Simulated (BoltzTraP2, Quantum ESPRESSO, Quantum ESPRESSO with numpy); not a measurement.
## ZnS: Seebeck coefficient, 300 K against p-type doping, fitted and tested on a withheld row

The database entry behind the starting cell differs from later determinations by our own check (about 0.1 % short), so it need not match the best structure at ambient conditions.

System: ZnS, 1 Zn and 1 S in the cell, space group F-43m. Cell as run: a = 3.821, b = 3.821, c = 3.821 Å, angles 60.0, 60.0, 60.0°, 2 atoms. From the study “ZnS: band edges, effective masses and transport”.

Method: DFT PBEsol, scalar-relativistic, plane waves, PseudoDojo norm-conserving pseudopotentials (Quantum ESPRESSO 7.5). Settings shared by all rows: cutoff 84 Ry. Semilocal functionals usually give gaps that are too small, and light masses that are too light along with them. Without spin–orbit coupling the valence top is threefold; the coupling would split off one band and change the heavy-hole masses.

Boltzmann transport in rigid bands with a constant relaxation time, without phonon drag. Mean of the diagonal.

Results; the value marked ? is withheld:

```tsv
p-type doping (cm⁻³)	Seebeck coefficient, 300 K (μV/K)
1.000e17	800.2
1.000e18	?
3.000e18	507.3
1.000e19	404.0
3.000e19	310.6
1.000e20	211.0
3.000e20	128.5
1.000e21	64.7
```

Choose a law, fit it, and give the withheld Seebeck coefficient, 300 K (p-type doping = 1.000e18 cm⁻³).

**Law.** For a non-degenerate semiconductor the Seebeck coefficient moves by (k/e) ln 10 = 198 μV/K for each decade of carriers, a straight line in log10 n. Only rows with |S| over 200 μV/K (a picked bound, near the onset of degeneracy) and past any maximum of |S| are used. In symbols, S = c0 + c1 log10 n, with Seebeck coefficient, 300 K in μV/K.

**Fit.** Least squares on 5 rows: the means are 18.7908 for log10 n and 446.62 for the value; the sums about the means are Sxx = 5.28223 and Sxy = -1039.4. So c1 = Sxy/Sxx = -196.772 and c0 = 446.62 − c1 × 18.7908 = 4144.13.

```tsv
p-type doping (cm⁻³)	log10 n	computed	fit	computed − fit
1.000e17	17	800.2	799.01	1.19
3.000e18	18.477	507.3	508.37	-1.07
1.000e19	19	404.0	405.46	-1.46
3.000e19	19.477	310.6	311.60	-1.00
1.000e20	20	211.0	208.69	2.31
```

The slope is -197 μV/K a decade, 99 % of the non-degenerate 198.

**Prediction.** At p-type doping = 1.000e18 cm⁻³, log10 n = 18, so the law predicts 602.23 μV/K. The computed value is 601.8 μV/K, 0.43 below the prediction (0.1 % of it). The row lies between fitted rows, so this is an interpolation. The miss is smaller than the rms residual of the fit, 1.49.

Wall times in the study that this comes from, which may hold more runs than are used here (Quantum ESPRESSO's pw.x, PBEsol, ZnS, 2 atoms, cutoff 84 Ry), all on 8 MPI ranks of Arm Neoverse V2, shared host:

| run | k-mesh | dense mesh | wall time |
| --- | --- | --- | --- |
| SCF | 6×6×6 | – | 2.9 s |
| SCF | 10×10×10 | – | 7.4 s |
| states at fixed density | 22×22×22 | 22×22×22 | 26 s |
| bands at fixed density | – | – | 8.8 s |

Each time is that of one step. Some steps read the files of earlier runs, which need not all be listed here.

[Launcher and loader lines and one remark on files are left out of these logs.]

[Logs are printed without paths, hosts, clocks, repeated set-up lines and the standing remarks that a program may print on its own settings, such as how far it seeks lower states.]

[Hosts, paths, dates, database ids (printed as entryN), source tags and the programs' standing remarks are cut or masked in the printed files.]
